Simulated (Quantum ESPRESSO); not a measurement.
# TlCl: band edges, effective masses and transport, part 2 of 5

Wanted: the gap, valleys, effective masses and constant-relaxation-time transport of TlCl.

Quantum ESPRESSO 7.5; DFT LDA, scalar-relativistic, plane waves, PseudoDojo norm-conserving pseudopotentials.

So far, gap on the ground-state mesh (eV): step 2 (a first look on a coarse mesh) 2.18.

### Step 3. Relaxing the structure

Band edges move by tens of meV for each per cent of volume, so cell and ions are relaxed before anything is read from the bands.

File relax.in:

```
 &control
    calculation='vc-relax',
    prefix='x',
    outdir='./tmp',
    pseudo_dir='./pseudo',
    tprnfor=.true.,
    tstress=.true.,
    forc_conv_thr=2.0d-05,
    etot_conv_thr=1.0d-07,
    nstep=40,
 /
 &system
    ibrav=0,
    nat=2,
    ntyp=2,
    ecutwfc=62.0,
    occupations='fixed',
    nbnd=12,
 /
 &electrons
    conv_thr=1.0d-11,
    mixing_beta=0.7,
    electron_maxstep=100,
 /
 &ions
 /
 &cell
    press_conv_thr=0.1,
 /
ATOMIC_SPECIES
 Tl    204.3800  Tl.upf
 Cl     35.4500  Cl.upf
CELL_PARAMETERS angstrom
     0.000000000    3.219551000    3.219551000
     3.219551000    0.000000000    3.219551000
     3.219551000    3.219551000    0.000000000
ATOMIC_POSITIONS crystal
 Tl     0.000000000   0.000000000   0.000000000
 Cl     0.500000000   0.500000000   0.500000000
K_POINTS automatic
 6 6 6 0 0 0
```

The run is started by

```bash
> OMP_NUM_THREADS=1 mpirun -n 4 pw.x -nk 4 -in relax.in > relax.out
```

What it wrote:

```text
[banner, memory and clock lines left out]
Program PWSCF v.7.5

     Message from routine setup:
     using ibrav=0 with symmetry is DISCOURAGED, use correct ibrav instead

     G-vector sticks info

     bravais-lattice index     =            0
     lattice parameter (alat)  =       8.6042  a.u.
     unit-cell volume          =     450.4147 (a.u.)^3
     number of atoms/cell      =            2
     number of atomic types    =            2
     number of electrons       =        20.00
     number of Kohn-Sham states=           12
     kinetic-energy cutoff     =      62.0000  Ry
     charge density cutoff     =     248.0000  Ry
     scf convergence threshold =      1.0E-11
     mixing beta               =       0.7000
     number of iterations used =            8  plain     mixing
     energy convergence thresh.=      1.0E-07
     force convergence thresh. =      2.0E-05
     press convergence thresh. =      1.0E-01
     Exchange-correlation= SLA  PW   NOGX NOGC
                           (   1   4   0   0   0   0   0)
     nstep                     =           40

     celldm(1)=   8.604174  celldm(2)=   0.000000  celldm(3)=   0.000000
     celldm(4)=   0.000000  celldm(5)=   0.000000  celldm(6)=   0.000000

     crystal axes: (cart. coord. in units of alat)
               a(1) = (   0.000000   0.707107   0.707107 )
               a(2) = (   0.707107   0.000000   0.707107 )
               a(3) = (   0.707107   0.707107   0.000000 )

     reciprocal axes: (cart. coord. in units 2 pi/alat)
               b(1) = ( -0.707107  0.707107  0.707107 )
               b(2) = (  0.707107 -0.707107  0.707107 )
               b(3) = (  0.707107  0.707107 -0.707107 )

     PseudoPot. # 1 for Tl read from file:
     ./pseudo/Tl.upf
     Pseudo is Norm-conserving + core correction, Zval = 13.0
     Using radial grid of 1936 points,  6 beta functions with:
                l(1) =   0
                l(2) =   0
                l(3) =   1
                l(4) =   1
                l(5) =   2
                l(6) =   2

     PseudoPot. # 2 for Cl read from file:
     ./pseudo/Cl.upf
     Pseudo is Norm-conserving + core correction, Zval =  7.0
     Using radial grid of 1016 points,  6 beta functions with:
                l(1) =   0
                l(2) =   0
                l(3) =   1
                l(4) =   1
                l(5) =   2
                l(6) =   2

     atomic species   valence    mass     pseudopotential
     Tl               13.00   204.38000     Tl( 1.00)
     Cl                7.00    35.45000     Cl( 1.00)

     48 Sym. Ops., with inversion, found

   Cartesian axes

     site n.     atom                  positions (alat units)
         1        Tl     tau(   1) = (   0.0000000   0.0000000   0.0000000  )
         2        Cl     tau(   2) = (   0.7071068   0.7071068   0.7071068  )

     number of k points=    16
                       cart. coord. in units 2pi/alat
        k(    1) = (   0.0000000   0.0000000   0.0000000), wk =   0.0092593
        k(    2) = (   0.1178511   0.1178511  -0.1178511), wk =   0.0740741
        k(    3) = (   0.2357023   0.2357023  -0.2357023), wk =   0.0740741
        k(    4) = (  -0.3535534  -0.3535534   0.3535534), wk =   0.0370370
        k(    5) = (   0.2357023   0.0000000  -0.0000000), wk =   0.0555556
        k(    6) = (   0.3535534   0.1178511  -0.1178511), wk =   0.2222222
        k(    7) = (  -0.2357023  -0.4714045   0.4714045), wk =   0.2222222
        k(    8) = (  -0.1178511  -0.3535534   0.3535534), wk =   0.2222222
        k(    9) = (   0.0000000  -0.2357023   0.2357023), wk =   0.1111111
        k(   10) = (   0.4714045   0.0000000  -0.0000000), wk =   0.0555556
        k(   11) = (  -0.1178511  -0.5892557   0.5892557), wk =   0.2222222
        k(   12) = (  -0.0000000  -0.4714045   0.4714045), wk =   0.1111111
        k(   13) = (  -0.7071068   0.0000000   0.0000000), wk =   0.0277778
        k(   14) = (  -0.2357023  -0.4714045   0.7071068), wk =   0.2222222
        k(   15) = (  -0.1178511  -0.3535534   0.5892557), wk =   0.2222222
        k(   16) = (  -0.7071068   0.2357023   0.0000000), wk =   0.1111111

     Dense  grid:    29627 G-vectors     FFT dimensions: (  45,  45,  45)

     Initial potential from superposition of free atoms

     starting charge      19.9964, renormalised to      20.0000
     Starting wfcs are   13 randomized atomic wfcs

     per-process dynamical memory:    23.3 Mb

     Self-consistent Calculation

     iteration #  1     ecut=    62.00 Ry     beta= 0.70
     Davidson diagonalization with overlap
     ethr =  1.00E-02,  avg # of iterations =  2.2

     Threshold (ethr) on eigenvalues was too large:
     Diagonalizing with lowered threshold

     Davidson diagonalization with overlap
     ethr =  3.95E-04,  avg # of iterations =  2.1

     total energy              =    -154.24199589 Ry
     estimated scf accuracy    <       0.07576960 Ry

     iteration #  2     ecut=    62.00 Ry     beta= 0.70
     Davidson diagonalization with overlap
     ethr =  3.79E-04,  avg # of iterations =  2.9

     total energy              =    -154.26307882 Ry
     estimated scf accuracy    <       0.05362421 Ry

     iteration #  3     ecut=    62.00 Ry     beta= 0.70
     Davidson diagonalization with overlap
     ethr =  2.68E-04,  avg # of iterations =  2.0

     total energy              =    -154.27440638 Ry
     estimated scf accuracy    <       0.00030627 Ry

     iteration #  4     ecut=    62.00 Ry     beta= 0.70
     Davidson diagonalization with overlap
     ethr =  1.53E-06,  avg # of iterations =  4.9

     total energy              =    -154.27452597 Ry
     estimated scf accuracy    <       0.00004516 Ry

     iteration #  5     ecut=    62.00 Ry     beta= 0.70
     Davidson diagonalization with overlap
     ethr =  2.26E-07,  avg # of iterations =  1.8

     total energy              =    -154.27452172 Ry
     estimated scf accuracy    <       0.00001130 Ry

     iteration #  6     ecut=    62.00 Ry     beta= 0.70
     Davidson diagonalization with overlap
     ethr =  5.65E-08,  avg # of iterations =  2.4

     total energy              =    -154.27452603 Ry
     estimated scf accuracy    <       0.00000316 Ry

     iteration #  7     ecut=    62.00 Ry     beta= 0.70
     Davidson diagonalization with overlap
     ethr =  1.58E-08,  avg # of iterations =  2.0

     total energy              =    -154.27452664 Ry
     estimated scf accuracy    <       0.00000001 Ry

     iteration #  8     ecut=    62.00 Ry     beta= 0.70
     Davidson diagonalization with overlap
     ethr =  5.46E-11,  avg # of iterations =  4.6

[...]
a(1) = (   0.000000   0.680170   0.680170 )
               a(2) = (   0.680170  -0.000000   0.680170 )
               a(3) = (   0.680170   0.680170   0.000000 )

     reciprocal axes: (cart. coord. in units 2 pi/alat)
               b(1) = ( -0.735110  0.735110  0.735110 )
               b(2) = (  0.735110 -0.735110  0.735110 )
               b(3) = (  0.735110  0.735110 -0.735110 )

     PseudoPot. # 1 for Tl read from file:
     ./pseudo/Tl.upf
     Pseudo is Norm-conserving + core correction, Zval = 13.0
     Using radial grid of 1936 points,  6 beta functions with:
                l(1) =   0
                l(2) =   0
                l(3) =   1
                l(4) =   1
                l(5) =   2
                l(6) =   2

     PseudoPot. # 2 for Cl read from file:
     ./pseudo/Cl.upf
     Pseudo is Norm-conserving + core correction, Zval =  7.0
     Using radial grid of 1016 points,  6 beta functions with:
                l(1) =   0
                l(2) =   0
                l(3) =   1
                l(4) =   1
                l(5) =   2
                l(6) =   2

     atomic species   valence    mass     pseudopotential
     Tl               13.00   204.38000     Tl( 1.00)
     Cl                7.00    35.45000     Cl( 1.00)

     48 Sym. Ops., with inversion, found

   Cartesian axes

     site n.     atom                  positions (alat units)
         1        Tl     tau(   1) = (   0.0000000   0.0000000   0.0000000  )
         2        Cl     tau(   2) = (   0.6801703   0.6801703   0.6801703  )

     number of k points=    16
                       cart. coord. in units 2pi/alat
[...]
k(    9) = (   0.0000000  -0.2450367   0.2450367), wk =   0.1111111
        k(   10) = (   0.4900733   0.0000000   0.0000000), wk =   0.0555556
        k(   11) = (  -0.1225183  -0.6125917   0.6125917), wk =   0.2222222
        k(   12) = (   0.0000000  -0.4900733   0.4900733), wk =   0.1111111
        k(   13) = (  -0.7351100   0.0000000   0.0000000), wk =   0.0277778
        k(   14) = (  -0.2450367  -0.4900733   0.7351100), wk =   0.2222222
        k(   15) = (  -0.1225183  -0.3675550   0.6125917), wk =   0.2222222
        k(   16) = (  -0.7351100   0.2450367   0.0000000), wk =   0.1111111

     Dense  grid:    26469 G-vectors     FFT dimensions: (  45,  45,  45)

     Initial potential from superposition of free atoms

     starting charge      19.9964, renormalised to      20.0000
     Starting wfcs are   13 randomized atomic wfcs

     per-process dynamical memory:    24.5 Mb

     Self-consistent Calculation

[...]
total energy              =    -154.27936615 Ry
[...]
iteration #  5     ecut=    62.00 Ry     beta= 0.70
     Davidson diagonalization with overlap
     ethr =  2.03E-07,  avg # of iterations =  1.4

     total energy              =    -154.27936093 Ry
     estimated scf accuracy    <       0.00001139 Ry

     iteration #  6     ecut=    62.00 Ry     beta= 0.70
     Davidson diagonalization with overlap
     ethr =  5.69E-08,  avg # of iterations =  2.4

     total energy              =    -154.27936513 Ry
     estimated scf accuracy    <       0.00000153 Ry

     iteration #  7     ecut=    62.00 Ry     beta= 0.70
     Davidson diagonalization with overlap
     ethr =  7.64E-09,  avg # of iterations =  2.0

     total energy              =    -154.27936544 Ry
     estimated scf accuracy    <       0.00000001 Ry

     iteration #  8     ecut=    62.00 Ry     beta= 0.70
     Davidson diagonalization with overlap
     ethr =  5.42E-11,  avg # of iterations =  4.4

     total energy              =    -154.27936546 Ry
     estimated scf accuracy    <          1.2E-09 Ry

     iteration #  9     ecut=    62.00 Ry     beta= 0.70
     Davidson diagonalization with overlap
     ethr =  6.18E-12,  avg # of iterations =  2.0

     total energy              =    -154.27936546 Ry
     estimated scf accuracy    <          1.1E-10 Ry

     iteration # 10     ecut=    62.00 Ry     beta= 0.70
     Davidson diagonalization with overlap
     ethr =  5.30E-13,  avg # of iterations =  2.8

     total energy              =    -154.27936546 Ry
     estimated scf accuracy    <          5.3E-12 Ry

     iteration # 11     ecut=    62.00 Ry     beta= 0.70
     Davidson diagonalization with overlap
     ethr =  1.00E-13,  avg # of iterations =  1.5

     total energy              =    -154.27936546 Ry
     estimated scf accuracy    <          6.4E-13 Ry

     iteration # 12     ecut=    62.00 Ry     beta= 0.70
     Davidson diagonalization with overlap
     ethr =  1.00E-13,  avg # of iterations =  1.0

     End of self-consistent calculation

          k = 0.0000 0.0000 0.0000 (  3287 PWs)   bands (ev):

[...]
k = 0.1225 0.1225-0.1225 (  3317 PWs)   bands (ev):

[...]
k = 0.2450 0.2450-0.2450 (  3305 PWs)   bands (ev):

[...]
k =-0.3676-0.3676 0.3676 (  3316 PWs)   bands (ev):

[...]
k = 0.2450 0.0000 0.0000 (  3315 PWs)   bands (ev):

[...]
k = 0.3676 0.1225-0.1225 (  3312 PWs)   bands (ev):

[...]
k =-0.2450-0.4901 0.4901 (  3293 PWs)   bands (ev):

[...]
k =-0.1225-0.3676 0.3676 (  3300 PWs)   bands (ev):

[...]
k = 0.0000-0.2450 0.2450 (  3309 PWs)   bands (ev):

    -9.2616  -4.8999  -4.8829  -4.8714  -4.8467  -4.8161  -0.1858   2.3716
     2.9129   4.0684   8.6809  10.1730

          k = 0.4901 0.0000 0.0000 (  3315 PWs)   bands (ev):

    -9.2160  -4.9025  -4.8275  -4.8064  -4.8064  -4.7952   0.1321   2.2438
     2.2438   3.0527   9.0177  11.2221

          k =-0.1225-0.6126 0.6126 (  3302 PWs)   bands (ev):

    -9.1745  -4.8973  -4.8447  -4.8034  -4.7898  -4.7298   0.2038   1.7152
     2.2754   3.0088   9.3721  10.1004

          k = 0.0000-0.4901 0.4901 (  3298 PWs)   bands (ev):

    -9.1493  -4.8827  -4.8788  -4.8285  -4.8021  -4.7491  -0.1040   1.5765
     2.5879   3.9037   8.4704   9.8497

          k =-0.7351 0.0000 0.0000 (  3306 PWs)   bands (ev):

    -9.1855  -4.9130  -4.8183  -4.7818  -4.7818  -4.6684   1.1159   1.1670
     2.0870   2.0870   9.9858  10.8986

          k =-0.2450-0.4901 0.7351 (  3301 PWs)   bands (ev):

    -9.1774  -4.8796  -4.8779  -4.8462  -4.8070  -4.7772  -0.1781   2.0223
     2.4805   3.9418   8.4468  10.0793

          k =-0.1225-0.3676 0.6126 (  3308 PWs)   bands (ev):

    -9.1493  -4.8904  -4.8539  -4.8534  -4.7930  -4.7504  -0.1237   1.8697
     2.1712   4.0798   8.4469   9.8686

          k =-0.7351 0.2450 0.0000 (  3306 PWs)   bands (ev):

    -9.1608  -4.8838  -4.8585  -4.8184  -4.7817  -4.6983   0.4406   1.3545
     1.8405   3.5010   9.6914   9.9018

     highest occupied, lowest unoccupied level (ev):     5.1217    6.8515

!    total energy              =    -154.27936546 Ry
     estimated scf accuracy    <          4.4E-15 Ry

     The total energy is the sum of the following terms:
     one-electron contribution =     -35.23154414 Ry
     hartree contribution      =      30.07045188 Ry
     xc contribution           =     -46.77982387 Ry
     ewald contribution        =    -102.33844932 Ry

     convergence has been achieved in  12 iterations

     Forces acting on atoms (cartesian axes, Ry/au):

     atom    1 type  1   force =    -0.00000000    0.00000000   -0.00000000
     atom    2 type  2   force =     0.00000000    0.00000000   -0.00000000

     Total force =     0.000000     Total SCF correction =     0.000000

     Computing stress (Cartesian axis) and pressure

          total   stress  (Ry/bohr**3)                   (kbar)     P=       -0.16
  -0.00000106   0.00000000  -0.00000000           -0.16        0.00       -0.00
   0.00000000  -0.00000106   0.00000000            0.00       -0.16        0.00
  -0.00000000   0.00000000  -0.00000106           -0.00        0.00       -0.16

     XML data file, charge density, pseudopotentials, collected wavefunctions
```

The job ended after 25 s (4 MPI ranks of Arm Neoverse V2, shared host; peak memory 0.08 GiB).

Step by step:

```tsv
step	energy less that of the first step (eV)	largest force (eV/Å)	volume (Å³)
1	0.0000	0.0000	66.74
2	-0.0135	0.0000	65.87
3	-0.0312	0.0000	64.57
4	-0.0516	0.0000	62.66
5	-0.0661	0.0000	59.86
6	-0.0664	0.0000	59.35
7	-0.0664	0.0000	59.40
8	-0.0664	0.0000	59.40
9	-0.0658	0.0000	59.40
```

```tsv
conventional cell, symmetrised	before	after	change
a (Å)	6.439	6.194	-3.8 %
b (Å)	6.439	6.194	-3.8 %
c (Å)	6.439	6.194	-3.8 %
volume (Å³/atom)	33.37	29.70	-11.0 %
```

Final coordinates:

```
CELL_PARAMETERS angstrom
0.00000 3.09691 3.09691
3.09691 0.00000 3.09691
3.09691 3.09691 0.00000
ATOMIC_POSITIONS crystal
Tl 0.00000 0.00000 0.00000
Cl 0.50000 0.50000 0.50000
```

This step gave:

```yaml
free_energy: -2099.0777 eV
energy_per_atom: -1049.5389 eV
volume_per_atom: 29.70 Å³
pressure: -0.016 GPa
gap_on_the_ground_state_mesh: 1.730 eV
```

The cell shrank by 11.0 % in volume.

(Continued in part 3 of 5.)

[Launcher and loader lines and one remark on files are left out of these logs.]

[Logs are printed without paths, hosts, clocks, repeated set-up lines and the standing remarks that a program may print on its own settings, such as how far it seeks lower states.]

[Hosts, paths, dates, database ids (printed as entryN), source tags and the programs' standing remarks are cut or masked in the printed files.]
